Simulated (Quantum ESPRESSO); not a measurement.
### PtS2 (P-3m1): zone-centre phonons

Symmetry: P-3m1, No. 164, trigonal system. Conventional cell: a = 3.559 Å, b = 3.559 Å, c = 4.548 Å, α = 90.00°, β = 90.00°, γ = 120.00°. Pt has 6 S at 2.37 Å nearest. S has 3 Pt at 2.37 Å nearest. Farther neighbours and most contacts between anions are not listed.

```xyz
3
Lattice="3.5590 0.0000 0.0000 -1.7795 3.0822 0.0000 0.0000 0.0000 4.5477" Properties=species:S:1:pos:R:3 pbc="T T T"
Pt    0.0000    0.0000    0.0000
S     0.0000    2.0548    1.1871
S     1.7795    1.0274    3.3606
```

```yaml
method: DFT LDA, scalar-relativistic, plane waves, PseudoDojo norm-conserving pseudopotentials
program: Quantum ESPRESSO 8.0 development, patched
settings_of_one_run: cutoff 84 Ry, 15×15×10 k-mesh, Gaussian occupations, smearing width 0.003 Ry, response threshold 1.00e-18, q point (0, 0, 0)
notes: These are harmonic frequencies at zero temperature: anharmonic shifts and linewidths and thermal expansion are left out. Spin-orbit coupling is left out, which can matter for the heavy elements here. In a metal the frequencies hang on the k mesh and the smearing, most of all near Kohn anomalies. The gap of 0.85 eV at the start closed as the cell relaxed. The gap is closed at this level, which can be the usual underestimate of semilocal functionals and leaves polar modes without their LO-TO splitting; the narrow smearing kept for a small-gap crystal asks for a denser k mesh than was used.
space_group_after_relaxation: P-3m1
volume_per_atom: 16.6 Å³
highest_optical_zone_centre_mode_no_lo_to_term: 334.2 cm⁻¹
lowest_optical_zone_centre_mode: 300.3 cm⁻¹
imaginary_optical_modes_at_the_zone_centre_no_q_mesh_in_this_session: none
```

At the LDA level the optical modes of PtS2 (P-3m1) at the zone centre run from 300 to 334 cm⁻¹. The gap seen at the start closed on the way, so the cell was relaxed with fixed occupations and the response was solved with smearing.

Measured cost of this study's runs, whether or not they are used above (LDA, PtS2, 3 atoms), on shared hosts:

| program | run | k-mesh | cutoff | hardware | runs | wall time |
| --- | --- | --- | --- | --- | --- | --- |
| Quantum ESPRESSO's pw.x | SCF | 6×6×4 | 84 Ry | 4 MPI ranks of Arm Neoverse V2 | 1 | 9 s |
| Quantum ESPRESSO's pw.x | cell relaxation | 9×9×6 | 101 Ry | 4 MPI ranks of Arm Neoverse V2 | 1 | 8.1 min |
| Quantum ESPRESSO's pw.x | SCF | 15×15×10 | 84 Ry | 4 MPI ranks of Arm Neoverse V2 | 1 | 92 s |
| Quantum ESPRESSO's ph.x | phonons by linear response | 15×15×10 | 84 Ry | 4 MPI ranks of Arm Neoverse V2 | 1 | 42 min |
| Quantum ESPRESSO's dynmat.x | zone-centre modes, IR and Raman | 15×15×10 | 84 Ry | 1 thread of Arm Neoverse V2 | 2 | 0.47 s each |
| Quantum ESPRESSO's dynmat.x | zone-centre modes, IR and Raman (altered settings) | 15×15×10 | 84 Ry | 1 thread of Arm Neoverse V2 | 1 | 0.46 s |

Each time is that of one step. Some steps read the files of earlier runs, which need not all be listed here.

[Host names and launcher messages were left out of these logs when they were recorded.]

[Logs are printed without paths, hosts, clocks, repeated set-up lines and the standing remarks that a program may print on its own settings, such as how far it seeks lower states.]

[Hosts, paths, dates, database ids (printed as entryN), source tags and the programs' standing remarks are cut or masked in the printed files.]
